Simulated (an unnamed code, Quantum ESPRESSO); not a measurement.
# Angle-resolved view of monolayer H-MoSe2, part 2 of 3

Aim: the bands that angle-resolved photoemission would see on monolayer H-MoSe2, and the vacuum level.

From the literature, measured:
- Band energy, conduction band minimum at K against Fermi level: 0.67 eV (scanning tunneling spectroscopy; MBE-grown single layer on graphite; 77 K; sample bias relative to Fermi level; depends on doping and substrate alignment, not intrinsic to ideal crystal). “Probing critical point energies of transition metal dichalcogenides: surprising indirect gap of single layer SL-WSe2”, 2014, arxiv:1412.8487.
- Band energy, valence band maximum at K above valence band state at Gamma: 0.4 eV (constant-current scanning tunnelling spectroscopy; MBE-grown monolayer on graphite; 77 K; K-point edge taken as mid-point of the transition from TMD to graphite states in constant-current spectroscopy). “Visualizing Band Offsets and Edge States in Bilayer-Monolayer Transition Metal Dichalcogenides Lateral Heterojunction”, 2015, arxiv:1512.01707.
- Band energy, top valence band (band 1) at Gamma, depth below VBM at K: 0.39 eV (ARPES, 70 eV photons; ~0.8 ML film on bilayer graphene/SiC; ARPES from earlier work by some of the same group; 40 K; ARPES value from a different measurement than the STS data; monolayer on substrate). Quoted in “Observation of giant bandgap renormalization and excitonic effects in a monolayer transition metal dichalcogenide semiconductor”, 2014, arxiv:1404.2331.

The unnamed code and Quantum ESPRESSO 7.5; DFT, LDA, plane-wave PAW, default files, scalar-relativistic (the session's first sound run).

So far, gap on the k-mesh (eV): step 2 (the crystal that the slab is cut from) 0.831.

### 4. Bands by layer (continued)

Sums over each group's atoms; a table of it gives point samples, which can step over narrow peaks. DOS of the group against E, zero at the valence-band maximum; values in states/eV:

| E (eV) | layer 2: Mo 4d | layer 1: Se 4p | layer 3: Se 4p | layer 1: Se 4s | layer 3: Se 4s | layer 2: Mo 5s |
| --- | --- | --- | --- | --- | --- | --- |
| -15 | 0 | 0 | 0 | 0 | 0 | 0 |
| -14 | 0.00457 | 0.00738 | 0.00738 | 0.176 | 0.176 | 0.173 |
| -13 | 0.107 | 0.0354 | 0.0354 | 0.867 | 0.867 | 0.107 |
| -12 | 0.0510 | 7.9e-4 | 7.9e-4 | 0.139 | 0.139 | 1.0e-4 |
| -11 | 0 | 0 | 0 | 0 | 0 | 0 |
| -10 | 0 | 0 | 0 | 0 | 0 | 0 |
| -9 | 0 | 0 | 0 | 0 | 0 | 0 |
| -8 | 0 | 0 | 0 | 0 | 0 | 0 |
| -7 | 0 | 0 | 0 | 0 | 0 | 0 |
| -6 | 0.00645 | 0.0137 | 0.0137 | 4.4e-4 | 4.4e-4 | 0.00341 |
| -5 | 1.05 | 1.06 | 1.06 | 0.0296 | 0.0296 | 0.113 |
| -4 | 0.547 | 0.642 | 0.642 | 0.0587 | 0.0587 | 0.0645 |
| -3 | 1.37 | 1.25 | 1.25 | 0.0315 | 0.0315 | 0.0216 |
| -2 | 0.909 | 0.655 | 0.655 | 0.0231 | 0.0231 | 0.00491 |
| -1 | 0.719 | 0.785 | 0.785 | 0.0135 | 0.0135 | 0.0162 |
| 0 | 0.390 | 0.0609 | 0.0609 | 0.00110 | 0.00110 | 0.00347 |
| 1 | 3.9e-5 | 3.0e-6 | 3.0e-6 | 0 | 0 | 3.1e-6 |
| 2 | 2.78 | 0.617 | 0.617 | 0.0171 | 0.0171 | 0.0380 |
| 3 | 1.20 | 0.565 | 0.565 | 0.0285 | 0.0285 | 0.00922 |
| 4 | 1.06 | 0.614 | 0.614 | 0.0306 | 0.0306 | 0 |
| 5 | 0.00613 | 0.00476 | 0.00476 | 0.00710 | 0.00710 | 0.0279 |
| 6 | 0.0352 | 0.0313 | 0.0313 | 0.0167 | 0.0167 | 0.276 |

This run's widths, added to any smearing of the DOS itself: Gaussian 0.45 eV, Lorentzian 0.05 eV plus 0.03 an eV of depth. The intensity by binding energy, zero at the valence-band maximum; values in % of the maximum within 13 eV:

| binding energy (eV) | 21.2 eV | 100 eV | 1253.6 eV | 1486.7 eV | 8047.8 eV |
| --- | --- | --- | --- | --- | --- |
| -1 | 0.918 | 0.288 | 0.897 | 0.811 | 0.240 |
| 0 | 26.3 | 4.37 | 23.1 | 20.2 | 3.43 |
| 1 | 79.9 | 21.5 | 73.1 | 66.3 | 16.7 |
| 2 | 78.2 | 21.2 | 72.1 | 65.2 | 16.6 |
| 3 | 91.0 | 25.1 | 84.0 | 76.1 | 19.7 |
| 4 | 61.4 | 22.6 | 61.1 | 56.2 | 18.8 |
| 5 | 77.4 | 23.2 | 72.5 | 66.2 | 18.5 |
| 6 | 7.83 | 2.89 | 7.76 | 7.17 | 2.40 |
| 7 | 1.14 | 0.692 | 1.41 | 1.32 | 0.623 |
| 8 | 0.545 | 0.661 | 1.00 | 0.960 | 0.629 |
| 9 | 0.331 | 0.901 | 1.11 | 1.08 | 0.882 |
| 10 | 0.225 | 1.60 | 1.74 | 1.72 | 1.59 |
| 11 | 0.164 | 4.28 | 4.38 | 4.37 | 4.27 |
| 12 | - | 43.6 | 44.2 | 44.1 | 43.6 |
| 13 | - | 72.8 | 71.6 | 71.8 | 72.9 |
| 14 | - | 19.7 | 19.0 | 19.1 | 20.0 |
| 15 | - | 3.36 | 3.30 | 3.31 | 3.39 |
| 16 | - | 1.24 | 1.24 | 1.25 | 1.24 |

Maxima picked by a test of local sharpness, so broad peaks and shoulders can be missing; peaks within 0.45 eV of a curve's cut are left out. Valence peaks, by row:

| photon energy (eV) | binding energy (eV) | height (% of the maximum within 13 eV) | main shell | its share (%) |
| --- | --- | --- | --- | --- |
| 21.2 | 4.908 | 80.53 | Se 4p | 61.33 |
| 21.2 | 3.708 | 82.06 | Se 4p | 63.21 |
| 21.2 | 2.958 | 92.01 | Se 4p | 56.41 |
| 21.2 | 1.658 | 100 | Se 4p | 60.31 |
| 21.2 | 0.7082 | 95.79 | Mo 4d | 58.01 |
| 100 | 12.56 | 100 | Se 4s | 98.11 |
| 100 | 4.908 | 23.95 | Se 4p | 75.88 |
| 100 | 3.708 | 31.09 | Se 4p | 61.4 |
| 100 | 3.058 | 25.38 | Se 4p | 75.85 |
| 100 | 1.608 | 29.32 | Se 4p | 76.5 |
| 100 | 0.8582 | 21.89 | Se 4p | 75.49 |
| 1254 | 12.56 | 100 | Se 4s | 90.08 |
| 1254 | 4.908 | 75.3 | Se 4p | 60.92 |
| 1254 | 3.708 | 82.61 | Se 4p | 58.33 |
| 1254 | 3.008 | 84.71 | Se 4p | 57.68 |
| 1254 | 1.658 | 93.18 | Se 4p | 60.12 |
| 1254 | 0.7082 | 86.03 | Mo 4d | 54.47 |
| 1487 | 12.56 | 100 | Se 4s | 91.4 |
| 1487 | 4.908 | 68.65 | Se 4p | 63.17 |
| 1487 | 3.708 | 76.05 | Se 4p | 59.89 |
| 1487 | 3.008 | 76.8 | Se 4p | 60.14 |
| 1487 | 1.658 | 84.82 | Se 4p | 62.43 |
| 1487 | 0.7082 | 76.53 | Mo 4d | 51.45 |
| 8048 | 12.56 | 100 | Se 4s | 98.29 |
| 8048 | 4.908 | 19.01 | Se 4p | 71.51 |
| 8048 | 3.708 | 26.03 | Se 4p | 54.87 |
| 8048 | 3.058 | 19.94 | Se 4p | 72.23 |
| 8048 | 1.608 | 23.03 | Se 4p | 72.84 |
| 8048 | 0.8582 | 17.01 | Se 4p | 72.71 |

From the valence-band maximum. Planar mean, electrostatic potential against z:

| z (Å) | planar mean, electrostatic potential (eV) |
| --- | --- |
| 0.0 | 5.64 |
| 0.5 | 5.64 |
| 1.0 | 5.64 |
| 1.5 | 5.64 |
| 2.0 | 5.64 |
| 2.5 | 5.64 |
| 3.0 | 5.64 |
| 3.5 | 5.64 |
| 4.0 | 5.64 |
| 4.5 | 5.63 |
| 5.0 | 5.61 |
| 5.5 | 5.49 |
| 6.0 | 4.97 |
| 6.5 | 2.51 |
| 7.0 | -3.15 |
| 7.5 | -4.60 |
| 8.0 | -5.27 |
| 8.5 | -8.52 |
| 9.0 | -16.4 |
| 9.5 | -12.7 |
| 10.0 | -5.78 |
| 10.5 | -4.90 |
| 11.0 | -4.08 |
| 11.5 | -0.310 |
| 12.0 | 4.32 |
| 12.5 | 5.35 |
| 13.0 | 5.57 |
| 13.5 | 5.63 |
| 14.0 | 5.64 |
| 14.5 | 5.64 |
| 15.0 | 5.64 |
| 15.5 | 5.64 |
| 16.0 | 5.64 |
| 16.5 | 5.64 |
| 17.0 | 5.64 |
| 17.5 | 5.64 |
| 18.0 | 5.64 |

Shapes are the site's partial DOS without matrix elements, which overweights lines from ligand s bands. The intensity by emission energy less the core level's binding energy, zero at the valence-band maximum; read off at these points; values in % of the unpolarised maximum:

| emission energy less the core level's binding energy (eV) | Se K-beta valence | Se K-beta valence, E along x | Se K-beta valence, E along y | Se K-beta valence, E along z | Se L3-N1 | Mo L-beta2 |
| --- | --- | --- | --- | --- | --- | --- |
| -16.0 | 2.06 | 2.05 | 2.05 | 2.09 | 6.29 | 2.30 |
| -15.0 | 2.69 | 2.68 | 2.68 | 2.70 | 14.0 | 3.50 |
| -14.0 | 3.71 | 3.73 | 3.73 | 3.65 | 38.5 | 6.37 |
| -13.0 | 4.80 | 4.87 | 4.87 | 4.66 | 89.0 | 12.3 |
| -12.0 | 5.10 | 5.13 | 5.13 | 5.02 | 68.1 | 12.6 |
| -11.0 | 5.43 | 5.47 | 5.47 | 5.36 | 19.6 | 7.47 |
| -10.0 | 6.67 | 6.75 | 6.75 | 6.52 | 8.20 | 6.02 |
| -9.0 | 9.10 | 9.28 | 9.28 | 8.73 | 4.53 | 6.68 |
| -8.0 | 13.7 | 14.1 | 14.1 | 12.8 | 2.99 | 9.11 |
| -7.0 | 23.3 | 24.5 | 24.5 | 20.9 | 2.38 | 15.0 |
| -6.0 | 44.5 | 47.4 | 47.4 | 38.7 | 2.79 | 30.9 |
| -5.0 | 74.6 | 77.5 | 77.5 | 68.7 | 4.68 | 59.3 |
| -4.0 | 92.3 | 89.3 | 89.3 | 98.2 | 7.63 | 75.6 |
| -3.0 | 99.9 | 96.5 | 96.5 | 107 | 5.66 | 92.9 |
| -2.8 | 100.0 | 96.5 | 96.5 | 107 | 4.93 | 95.1 |
| -2.0 | 99.1 | 91.8 | 91.8 | 114 | 4.47 | 99.4 |
| -1.6 | 96.5 | 87.0 | 87.0 | 116 | 4.58 | 100.0 |
| -1.0 | 84.6 | 74.6 | 74.6 | 105 | 3.44 | 99.4 |
| 0.0 | 50.0 | 44.3 | 44.3 | 61.4 | 1.58 | 69.3 |
| 1.0 | 25.3 | 22.7 | 22.7 | 30.5 | 0.749 | 28.3 |

Sums over each group's atoms; left-over states aren't shared out by site. Site centres, by row:

| group | element | shell | occupied states | centre of occupied part (eV) | centre up to the window's top (eV) |
| --- | --- | --- | --- | --- | --- |
| layer 1 | Se | 4s | 1.801 | -11.9 | -11 |
| layer 1 | Se | 4p | 4.163 | -3.022 | -1.373 |
| layer 2 | Mo | 5s | 0.5098 | -9.044 | -4.272 |
| layer 2 | Mo | 4d | 5.295 | -3.037 | -0.4065 |
| layer 3 | Se | 4s | 1.801 | -11.9 | -11 |
| layer 3 | Se | 4p | 4.163 | -3.022 | -1.373 |

Window up to 6.2 eV. Shell moments, by row:

| element | shell | occupied states an atom | centre of occupied part (eV) | rms width of occupied part (eV) | centre up to the window's top (eV) | rms width up to the window's top (eV) |
| --- | --- | --- | --- | --- | --- | --- |
| Se | 4s | 1.801 | -11.9 | 2.84 | -11 | 4.542 |
| Se | 4p | 4.163 | -3.022 | 1.873 | -1.373 | 3.173 |
| Mo | 5s | 0.5098 | -9.044 | 4.886 | -4.272 | 7.78 |
| Mo | 5p* | 0.2615 | -3.755 | 3.556 | 3.656 | 3.788 |
| Mo | 4d | 5.295 | -3.037 | 2.887 | -0.4065 | 3.625 |

Recipe: projected DOS times atomic cross section and asymmetry factor (linear light, 30° from the polarisation), occupied states only, Fermi edge at 77 K, a Lorentzian width of 0.05 eV growing by 0.03 eV per eV of binding energy, and a resolution of 0.45 eV. Each atom is damped by exp[−depth/(λ cos θ)], θ = 60° from the normal, λ from the universal curve. Curves are cut 10 eV under the photon energy, above any shell that the free atom's threshold puts out of reach, or at the lower edge of the window: 11.2 eV at 21.2 eV, 16.2 eV at 100 eV, 16.2 eV at 1253.6 eV, 16.2 eV at 1486.7 eV and 16.2 eV at 8047.8 eV. A star in tables and legends marks shells that hold the states left over by the projection (0.9 % of the filled ones), a stand-in for orbitals that the files don't project on. Matrix elements of the solid and inelastic losses aren't modelled, nor non-dipole terms, which matter above 3 keV.

Share of each shell in the spectrum's area (%), by photon energy:

| shell | 21.2 eV | 100 eV | 1253.6 eV | 1486.7 eV | 8047.8 eV |
| --- | --- | --- | --- | --- | --- |
| Se 4s | 0.0 | 61.2 | 28.4 | 30.9 | 67.2 |
| Se 4p | 55.8 | 31.6 | 40.2 | 40.7 | 25.9 |
| Mo 5s | 0.0 | 1.6 | 0.8 | 0.9 | 2.2 |
| Mo 4d | 44.2 | 5.6 | 30.4 | 27.4 | 4.7 |

Regions along c: top from 10.3 to 14.7 Å, middle from 8.5 to 9.7 Å.

States with weight above 0.08 nearest the zero at K of the zone, within the window kept, -5.8 to 4.3 eV (levels that the program groups as degenerate share a row):

| E (eV) | weight, total | weight, top | weight, middle |
| --- | --- | --- | --- |
| -5.17 | 1.00 | 0.24 | 0.19 |
| -4.58 | 1.00 | 0.32 | 0.07 |
| -4.04 | 1.00 | 0.28 | 0.18 |
| -3.41 | 1.00 | 0.23 | 0.38 |
| -2.92 | 1.00 | 0.39 | 0.04 |
| -2.03 | 1.00 | 0.26 | 0.23 |
| 0.00 | 1.00 | 0.09 | 0.71 |
| 1.48 | 1.00 | 0.04 | 0.63 |
| 2.73 | 1.00 | 0.24 | 0.37 |
| 3.25 | 1.00 | 0.10 | 0.65 |

States with weight above 0.08 nearest the zero at Γ of the zone, within the window kept, -5.8 to 4.3 eV (levels that the program groups as degenerate share a row):

| E (eV) | weight, total | weight, top | weight, middle |
| --- | --- | --- | --- |
| -5.51 | 1.00 | 0.21 | 0.41 |
| -2.26 | 2.00 | 0.19 | 1.19 |
| -1.77 | 1.00 | 0.32 | 0.08 |
| -1.21 | 2.00 | 0.29 | 0.71 |
| -0.18 | 1.00 | 0.18 | 0.32 |
| 2.98 | 2.00 | 0.54 | 0.46 |
| 3.29 | 2.00 | 0.62 | 0.57 |

States with weight above 0.08 nearest the zero at M of the zone, within the window kept, -5.8 to 4.3 eV (levels that the program groups as degenerate share a row):

| E (eV) | weight, total | weight, top | weight, middle |
| --- | --- | --- | --- |
| -4.80 | 1.00 | 0.34 | 0.09 |
| -3.88 | 1.00 | 0.21 | 0.41 |
| -2.86 | 1.00 | 0.19 | 0.27 |
| -1.79 | 1.00 | 0.30 | 0.17 |
| -0.67 | 1.00 | 0.15 | 0.44 |
| -0.66 | 1.00 | 0.32 | 0.14 |
| 1.96 | 1.00 | 0.04 | 0.82 |
| 2.40 | 1.00 | 0.07 | 0.63 |
| 3.67 | 1.00 | 0.19 | 0.32 |
| 4.27 | 1.00 | 0.26 | 0.34 |

The largest force component on a free atom is 0.118 eV/Å. The relaxation held a dispersion term that this run leaves out, so the two needn't agree; the term doesn't enter the levels.

### 5. Quantum ESPRESSO: self-consistent run

This step: DFT, LDA, plane waves, ultrasoft GBRV pseudopotentials, scalar-relativistic (Quantum ESPRESSO 7.5).

The main run's cell is run in Quantum ESPRESSO, with other potentials, to see which digits hang on the program.

scf.in reads:

```
&control
  calculation = 'scf'
  prefix = 'pes'
  outdir = './tmp'
  pseudo_dir = './pp'
  tprnfor = .true.
/
&system
  ibrav = 0
  nat = 3
  ntyp = 2
  ecutwfc = 40.0
  ecutrho = 200.0
  occupations = 'smearing'
  nbnd = 21
  smearing = 'fd'
  degauss = 0.00147
/
&electrons
  conv_thr = 1.8e-08
  mixing_beta = 0.3
  electron_maxstep = 120
  mixing_mode = 'local-TF'
/
ATOMIC_SPECIES
Se 78.9710 se_lda_v1.uspp.F.UPF
Mo 95.9500 mo_lda_v1.uspp.F.UPF
CELL_PARAMETERS angstrom
 3.288000000 0.000000000 0.000000000
 -1.644000000 2.847491528 0.000000000
 0.000000000 0.000000000 18.225000000
ATOMIC_POSITIONS crystal
Se 0.666666667 0.333333333 0.589614180
Mo 0.333333333 0.666666667 0.500000000
Se 0.666666667 0.333333333 0.410385820
K_POINTS automatic
12 12 1 0 0 0
```

On the command line:

```console
OMP_NUM_THREADS=1 mpirun -n 4 pw.x -nk 4 -in scf.in > scf.out
```

Numbers from this step:

```
free energy  : -3075.2236 eV
Fermi energy : 0.5503 eV
```

### 6. Quantum ESPRESSO: planar potential

pp.x writes the bare plus Hartree potential and average.x takes its planar mean, whose flat part in the vacuum is the vacuum level.

pp.in reads:

```
&inputpp
  prefix = 'pes'
  outdir = './tmp'
  filplot = 'v.dat'
  plot_num = 11
/
```

average.in reads:

```
1
v.dat
1.0
400
3
3.779
```

On the command line:

```console
OMP_NUM_THREADS=1 pp.x -in pp.in > pp.out
OMP_NUM_THREADS=1 average.x < average.in > average.out
```

Numbers from this step:

```
ionisation potential, upper face                                    : 5.649 eV
upper vacuum level less the lowest empty level (Kohn–Sham affinity) : 4.165 eV
ionisation potential, lower face                                    : 5.649 eV
```

From the valence-band maximum. Table of planar mean, electrostatic potential by z:

| z (Å) | planar mean, electrostatic potential (eV) |
| --- | --- |
| 0.0 | 5.65 |
| 0.5 | 5.65 |
| 1.0 | 5.65 |
| 1.5 | 5.65 |
| 2.0 | 5.65 |
| 2.5 | 5.65 |
| 3.0 | 5.65 |
| 3.5 | 5.65 |
| 4.0 | 5.65 |
| 4.5 | 5.64 |
| 5.0 | 5.62 |
| 5.5 | 5.50 |
| 6.0 | 4.99 |
| 6.5 | 2.70 |
| 7.0 | -6.80 |
| 7.5 | -16.4 |
| 8.0 | -8.02 |
| 8.5 | -8.86 |
| 9.0 | -23.9 |
| 9.5 | -16.1 |
| 10.0 | -5.22 |
| 10.5 | -14.0 |
| 11.0 | -13.0 |
| 11.5 | -0.0616 |
| 12.0 | 4.35 |
| 12.5 | 5.36 |
| 13.0 | 5.58 |
| 13.5 | 5.63 |
| 14.0 | 5.65 |
| 14.5 | 5.65 |
| 15.0 | 5.65 |
| 15.5 | 5.65 |
| 16.0 | 5.65 |
| 16.5 | 5.65 |
| 17.0 | 5.65 |
| 17.5 | 5.65 |
| 18.0 | 5.65 |

### 7. Projected DOS and spectra

projwfc.x splits the states by atom and shell, which the spectra need, since each shell has its own cross section.

projwfc.in reads:

```
&projwfc
  prefix = 'pes'
  outdir = './tmp'
  filpdos = 'pes'
  ngauss = 0
  degauss = 0.00882
  DeltaE = 0.05
  Emin = -29.45
  Emax = 12.55
/
```

On the command line:

```console
OMP_NUM_THREADS=1 mpirun -n 4 projwfc.x -in projwfc.in > projwfc.out
```

Numbers from this step:

```yaml
gap_from_the_dos_mesh: 1.484 eV
share_of_occupied_states_in_no_projected_shell: 0.006 of the occupied states in the window
```

This run's widths, added to any smearing of the DOS itself: Gaussian 0.45 eV, Lorentzian 0.2 eV plus 0.08 an eV of depth. The intensity by binding energy, zero at the valence-band maximum; values in % of the maximum within 13 eV:

| binding energy (eV) | 21.2 eV | 40.8 eV | 1486.7 eV | 2984.3 eV | 9251.7 eV |
| --- | --- | --- | --- | --- | --- |
| -1 | 3.49 | 3.32 | 3.56 | 3.05 | 1.28 |
| 0 | 35.2 | 40.6 | 32.3 | 24.1 | 7.54 |
| 1 | 89.6 | 75.1 | 87.7 | 74.8 | 28.0 |
| 2 | 85.5 | 72.1 | 84.4 | 72.3 | 27.8 |
| 3 | 87.6 | 73.2 | 87.2 | 75.3 | 29.6 |
| 4 | 65.5 | 49.5 | 70.9 | 65.9 | 31.1 |
| 5 | 65.8 | 49.0 | 67.2 | 60.4 | 25.2 |
| 6 | 15.0 | 10.7 | 16.3 | 15.3 | 7.18 |
| 7 | 3.72 | 2.97 | 4.90 | 4.98 | 2.99 |
| 8 | 1.83 | 1.70 | 3.45 | 3.93 | 2.97 |
| 9 | 1.12 | 1.37 | 3.71 | 4.67 | 4.08 |
| 10 | 0.768 | 1.56 | 5.61 | 7.56 | 7.17 |
| 11 | 0.562 | 2.95 | 12.8 | 17.9 | 17.6 |
| 12 | - | 10.4 | 48.7 | 68.7 | 68.5 |
| 13 | - | 11.2 | 59.9 | 85.4 | 85.5 |
| 14 | - | 4.11 | 24.7 | 35.4 | 35.6 |
| 15 | - | 1.56 | 8.75 | 12.5 | 12.5 |
| 16 | - | 0.786 | 3.89 | 5.48 | 5.42 |

Spectra as before, but with a recipe of its own (widths, and in some runs the light), which changes peak heights and what is resolved: Gaussian 0.45 eV, Lorentzian 0.2 eV plus 0.08 times the binding energy, linear light, analyser at 30°, emission 60° from the normal, Fermi edge at 300 K; some photon energies differ too.

(Part 2 of 3 ends here.)

[Logs are printed without paths, hosts, clocks, repeated set-up lines and the standing remarks that a program may print on its own settings, such as how far it seeks lower states.]

[Hosts, paths, dates, database ids (printed as entryN), source tags and the programs' standing remarks are cut or masked in the printed files.]

[Maps of the electrostatic potential energy from the unnamed code leave out the sawtooth potential of an applied field or a dipole correction, so their vacuum need not be flat; work functions include it.]
